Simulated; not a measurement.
# Optical spectrum of BaSrP (model structure), level by level

Aim: to see which settings the spectrum of BaSrP (model structure) depends on, and what each costs. The structure is a model built here, which may or may not match a known phase.

Method: DFT, PBE, plane-wave PAW, default files, scalar-relativistic, independent-particle optical response without local fields.

### 1. The structure

The cell holds 3 atoms: 1 Ba, 1 Sr and 1 P. Cell: a = 4.205 Å, b = 4.205 Å, c = 29.948 Å, α = 90.0°, β = 90.0°, γ = 60.0°. All N replaced by P in a single layer of BaSrN. Vacuum lies along c. The height across the vacuum is the one that the program set for its solve, not the one typed.

### 2. Relaxation

Spectra hang on bond lengths, so the cell is first brought to its minimum.

This step: DFT, PBE, plane-wave PAW, default files, scalar-relativistic, relaxation.

input.yaml reads:

```yaml
crystal:
  lattice:
    - [4.20493414, 0.0, 0.0]
    - [2.10246707, 3.64157979, 0.0]
    - [0.0, 0.0, 18.87980289]
  atoms:
    - { symbol: Ba, position: [0.66666667, 0.66666667, 0.41859594] }
    - { symbol: Sr, position: [0.33333333, 0.33333333, 0.58140406] }
    - { symbol: P, position: [0.0, 0.0, 0.50451926] }
  periodic: [true, true, false]
kpoints:
  mp_grid: { grid: [7, 7, 1] }
scf:
  occupations: { method: fermi_dirac, width: 0.05 }
hamiltonian:
  xc: pbe
  pseudopotentials: { kind: paw }
output:
  forces: true
  stress: true
relax:
  f_tol: 0.02
  max_steps: 50
  cell: {}
```

Run with:

```sh
dft run input.yaml --threads 4 --pin off --max-ram 8192MiB --backend cpu --events-out ev --progress --plain --runs-dir out
```

Numbers of over 12 decimals in the logs are rounded to 6 here.

Log:

```text
[...]
F+E_penalty+E_count = -10251.48784416 eV   max|allowed force component| = 1.301e-2 eV/Å   (the final SCF, on the basis selected at the relaxed cell)
  cell:  # Å, volume = 533.5301 Å³
    - [4.535585, 0, 0]
    - [2.267793, 3.927932, 0]
    - [0, 0, 29.947570]
  atoms:
    - { symbol: Ba, position: [0.666667, 0.666667, 0.260240] }
    - { symbol: Sr, position: [0.333333, 0.333333, 0.369566] }
    - { symbol: P, position: [0, 1.8937330529851298e-19, 0.318686] }
[key lines of the parts left out:]
SCF converged after 8 iterations
Free energy (F): -10251.487844 eV
Fermi energy:    -2.859508 eV
P = ½ c Tr σ = 0.0246 N/m
```

Run time: 11 s. Hardware: 4 threads of Intel Xeon Platinum 8488C (Sapphire Rapids), shared host; peak memory 0.85 GiB.

With the open boundary the program solves in a cell lengthened to 29.9 Å along the normal; volumes below are of that cell.

The steps of the relaxation:

| step | energy less that of the first step (eV) | largest force component (eV/Å) | volume (Å³) |
| --- | --- | --- | --- |
| 1 | 0.0000 | 1.6012 | 458.58 |
| 2 | -0.3655 | 0.0701 | 468.83 |
| 3 | -0.4812 | 0.0211 | 497.21 |
| 4 | -0.5294 | 0.0188 | 529.88 |
| 5 | -0.5299 | 0.0128 | 533.53 |
| 6* | -0.5317 | 0.0130 | 533.53 |

Relaxation steps marked * repeat the geometry before them on a plane-wave basis chosen anew for their cell, so energy and pressure can jump there.

Forces are held to the 6 operations that the run works with; a distortion that breaks them can't arise in this run.

| cell as run | before | after | change |
| --- | --- | --- | --- |
| a (Å) | 4.205 | 4.536 | +7.9 % |
| b (Å) | 4.205 | 4.536 | +7.9 % |

The atoms that moved most (Å, along periodic axes as changes of fractional coordinates times the final cell, across vacuum about the mean position):

| atom | dx | dy | dz | length |
| --- | --- | --- | --- | --- |
| Ba1 | 0.000 | 0.000 | -0.109 | 0.109 |
| Sr2 | 0.000 | 0.000 | 0.091 | 0.091 |
| P3 | 0.000 | 0.000 | 0.019 | 0.019 |

The relaxed structure:

```cif
data_structure
_symmetry_space_group_name_H-M 'P 1'
_symmetry_Int_Tables_number 1
_cell_length_a 4.5356
_cell_length_b 4.5356
_cell_length_c 29.9476
_cell_angle_alpha 90.000
_cell_angle_beta 90.000
_cell_angle_gamma 60.000
_cell_volume 533.53
loop_
_atom_site_label
_atom_site_type_symbol
_atom_site_fract_x
_atom_site_fract_y
_atom_site_fract_z
_atom_site_occupancy
Ba1 Ba 0.66667 0.66667 0.26024 1
Sr2 Sr 0.33333 0.33333 0.36957 1
P3 P 0.00000 0.00000 0.31869 1
```

The relaxation ends with a largest force component of 0.013 eV/Å.

### 3. Spectrum

The spectrum is a sum over vertical transitions between filled and empty bands at the fixed density, so many empty bands are needed.

This step: DFT, PBE, plane-wave PAW, default files, scalar-relativistic, independent-particle optical response without local fields.

input.yaml reads:

```yaml
crystal:
  lattice:
    - [4.5355854118, 0.0, 0.0]
    - [2.2677927059, 3.9279321877, 0.0]
    - [0.0, 0.0, 29.947570429]
  atoms:
    - { symbol: Ba, position: [0.6666666667, 0.6666666667, 0.2602404852] }
    - { symbol: Sr, position: [0.3333333333, 0.3333333333, 0.3695658075] }
    - { symbol: P, position: [0.0, 0.0, 0.318685577] }
  periodic: [true, true, false]
kpoints:
  mp_grid: { grid: [9, 9, 1] }
scf:
  occupations: { method: fermi_dirac, width: 0.05 }
hamiltonian:
  xc: pbe
  pseudopotentials: { kind: paw }
output:
  optics:
    e_range: [0, 20]
    de: 0.05
    sigma: 0.1
    drude_damping: 0.1
    nscf_kmesh: { grid: [18, 18, 1] }
    bands: { spectra_wanted_up_to: 20 }
```

Log:

```text
[...]
Crystal: 3 atoms, lattice volume = 533.530 Å³
Basis set: ecut = 420 eV, 10427 PW (Γ)
Bands: 17, of which v1, the nominal top of the filled ones, is band 13 counted from 1 (12 counted from 0)
[...]
k-points: 12 of 81 (time reversal used)
[...]
SCF 1 converged in 14 iterations: F = -10251.486883 eV  dr2 = 3.74e-12
[...]
SCF converged after 14 iterations
Free energy (F): -10251.486883 eV
[...]
Fermi energy:    -2.845953 eV
[...]
(head of the table of spectra)
# intraband_term = drude
# n_periodic_directions = 2
# eps1_interband_at_0(xx yy zz xy xz yz) = 12.403283 12.403283 10.343162 -0.000000 0.000000 -0.000000
# eps1_interband_at_0_completed(xx yy zz) = 12.404554 12.404554 10.344420
# k_sum = mesh_cells
# eps2_relative_error = 0.0012
# drude_weight_relative_error = 0.0061
# eps1_interband_at_0_relative_error = 0.0166
# f_sum_interband_n_eff(xx yy zz) = 23.165376 23.165376 23.618061
# f_sum_interband_n_eff_momentum_only(xx yy zz) = 23.466007 23.466007 23.866140
# fermi_ev = -2.849105
# fermi_mp_grid = 18 18 1
# fermi_mp_shift = 0 0 0
# occupation_method = fermi_dirac
# smearing_width_ev = 5e-2
# drude_damping_ev = 1e-1
# drude_plasma_energy_squared_ev2(xx yy zz xy xz yz) = 1.128729 1.128729 0.000000 -0.000000 0.000000 0.000000
# drude_plasma_energy_ev(xx yy zz) = 1.062416 1.062416 0.000000
# f_sum_intraband_n_eff(xx yy zz) = 0.436751 0.436751 0.000000
# f_sum_n_eff(xx yy zz) = 23.602127 23.602127 23.618061 of n_electrons = 25.000000
```

Run time: 3.7 min. Hardware: 4 threads; peak memory 3.4 GiB; 14 min of CPU time.

Numbers from this step:

| Item | Value |
| --- | --- |
| strongest absorbance peak | 6.431 eV |
| peak absorbance | 11.68 % |
| bands summed | 193 |
| spectra valid up to | 27.91 eV |
| program's estimate of the k-sum error in Im epsilon | 0.12 % |
| electrons in the f-sum | 23.60 |

The absorbance of the free sheet, E ∥ x or y has structure finer than the step of the table below, so its rows give means over 0.5 eV, whole bins alone (the curve runs from 0.3 to 20 eV). Peaks (eV: height): 2.50: 8.84, 3.40: 9.18, 4.00: 8.56, 5.60: 8.79, 6.45: 11.6, 14.70: 8.83, 18.75: 9.97.

The absorbance of the free sheet, E ∥ x or y by photon energy; means over each step:

| photon energy (eV) | absorbance of the free sheet, E ∥ x or y (%) |
| --- | --- |
| 1.0 | 0.636 |
| 1.5 | 0.583 |
| 2.0 | 3.58 |
| 2.5 | 7.80 |
| 3.0 | 6.77 |
| 3.5 | 8.18 |
| 4.0 | 6.97 |
| 4.5 | 6.40 |
| 5.0 | 5.68 |
| 5.5 | 6.97 |
| 6.0 | 7.61 |
| 6.5 | 9.23 |
| 7.0 | 4.82 |
| 7.5 | 3.86 |
| 8.0 | 3.54 |
| 8.5 | 2.54 |
| 9.0 | 2.00 |
| 9.5 | 2.10 |
| 10.0 | 1.87 |
| 10.5 | 1.73 |
| 11.0 | 1.97 |
| 11.5 | 1.83 |
| 12.0 | 1.84 |
| 12.5 | 1.87 |
| 13.0 | 1.83 |
| 13.5 | 1.29 |
| 14.0 | 3.53 |
| 14.5 | 6.94 |
| 15.0 | 4.47 |
| 15.5 | 4.16 |
| 16.0 | 3.97 |
| 16.5 | 4.77 |
| 17.0 | 6.13 |
| 17.5 | 5.67 |
| 18.0 | 7.10 |
| 18.5 | 7.23 |
| 19.0 | 8.30 |
| 19.5 | 4.18 |

### 4. Functional r2SCAN

r2SCAN is a meta-GGA; through the kinetic-energy density it tends to open gaps somewhat over a GGA.

This step: DFT, r2SCAN, plane-wave PAW, default files, scalar-relativistic, independent-particle optical response without local fields.

Edit input.yaml of step 3 so:

```diff
@@ -15,3 +15,3 @@
 hamiltonian:
-  xc: pbe
+  xc: r2scan
   pseudopotentials: { kind: paw }
```

Log:

```text
[...]
Crystal: 3 atoms, lattice volume = 533.530 Å³
Basis set: ecut = 500 eV, 13519 PW (Γ), exchange–correlation on 144×144×900 points (64 copies of the dense FFT grid, shifted against one another)
Bands: 17, of which v1, the nominal top of the filled ones, is band 13 counted from 1 (12 counted from 0)
[...]
k-points: 12 of 81 (time reversal used)
[...]
SCF 1 converged in 15 iterations: F = -10281.174338 eV  dr2 = 3.09e-12
[...]
SCF converged after 15 iterations
Free energy (F): -10281.174338 eV
[...]
Fermi energy:    -3.025292 eV
[...]
(head of the table of spectra)
# intraband_term = drude
# n_periodic_directions = 2
[...]
# eps1_interband_at_0_completed(xx yy zz) = 9.609452 9.609452 9.745444
# k_sum = mesh_cells
# eps2_relative_error = 0.0016
# drude_weight_relative_error = 0.0038
# eps1_interband_at_0_relative_error = 0.0193
# f_sum_interband_n_eff(xx yy zz) = 24.321153 24.321153 24.835143
# f_sum_interband_n_eff_momentum_only(xx yy zz) = 22.356742 22.356742 22.725578
# fermi_ev = -3.028387
# fermi_mp_grid = 18 18 1
# fermi_mp_shift = 0 0 0
# occupation_method = fermi_dirac
# smearing_width_ev = 5e-2
# drude_damping_ev = 1e-1
[...]
# drude_plasma_energy_ev(xx yy zz) = 1.136811 1.136811 0.000000
# f_sum_intraband_n_eff(xx yy zz) = 0.500058 0.500058 0.000000
# f_sum_n_eff(xx yy zz) = 24.821211 24.821211 24.835143 of n_electrons = 25.000000
```

Run time: 7.6 min. Hardware: 4 threads; peak memory 4.9 GiB; 27 min of CPU time.

This step gave:

```
strongest absorbance peak                           : 7.029 eV
peak absorbance                                     : 11.85 %
spectra valid up to                                 : 29.56 eV
program's estimate of the k-sum error in Im epsilon : 0.16 %
electrons in the f-sum                              : 24.82
```

The absorbance of the free sheet has structure finer than the step of the table below, so its rows give means over 1 eV, whole bins alone (the curve runs from 0.3 to 20 eV). Peaks (eV: height): base run 2.5: 8.84, 3.4: 9.18, 4.0: 8.56, 5.6: 8.79, 6.5: 11.6, 14.7: 8.83, 18.8: 9.97; functional r2SCAN 2.8: 9.37, 3.9: 8.32, 4.5: 8.03, 7.0: 11.7, 15.5: 8.99, 18.9: 9.05, 19.9: 9.95.

The runs together. Table of absorbance of the free sheet by photon energy; means over each step:

| photon energy (eV) | base run (%) | functional r2SCAN (%) |
| --- | --- | --- |
| 1 | 1.08 | 1.09 |
| 2 | 3.97 | 1.77 |
| 3 | 7.49 | 7.33 |
| 4 | 6.85 | 6.90 |
| 5 | 5.98 | 6.42 |
| 6 | 8.46 | 6.81 |
| 7 | 5.53 | 8.11 |
| 8 | 3.28 | 4.20 |
| 9 | 2.11 | 3.06 |
| 10 | 1.89 | 2.22 |
| 11 | 1.93 | 1.85 |
| 12 | 1.82 | 2.13 |
| 13 | 1.74 | 1.94 |
| 14 | 3.49 | 1.56 |
| 15 | 5.12 | 5.06 |
| 16 | 4.15 | 4.40 |
| 17 | 5.84 | 4.20 |
| 18 | 6.68 | 5.95 |
| 19 | 7.36 | 7.22 |

The strongest peak goes from 6.43 to 7.03 eV, at 2.1 times the base run's time.

### 5. Outcome

```yaml
strongest_absorbance_peak: 6.43 eV
peak_absorbance: 11.7 %
```

What this shows: In the base run the highest peak of the absorbance, the carriers’ rise at the lowest energies apart, is 11.7 % of normally incident light, at 6.43 eV (E ∥ x, up to 20 eV). In the base run ε includes the program's bounded estimate of what the bands above those summed add. The carriers' damping of 0.1 eV is typed, not computed; it shapes the response at the lowest energies. Spin-orbit coupling is left out although heavy atoms are present. In the base run the cell is 29.9 Å high, and the in-plane polarisability is (ε − 1) times that height over 4π; a run in another cell uses its own height. The Fermi-Dirac width of 0.05 eV acts as an electron temperature of 580 K in the carriers' term.

[Logs are printed without paths, hosts, clocks, repeated set-up lines and the standing remarks that a program may print on its own settings, such as how far it seeks lower states.]

[Hosts, paths, dates, database ids (printed as entryN), source tags and the programs' standing remarks are cut or masked in the printed files.]
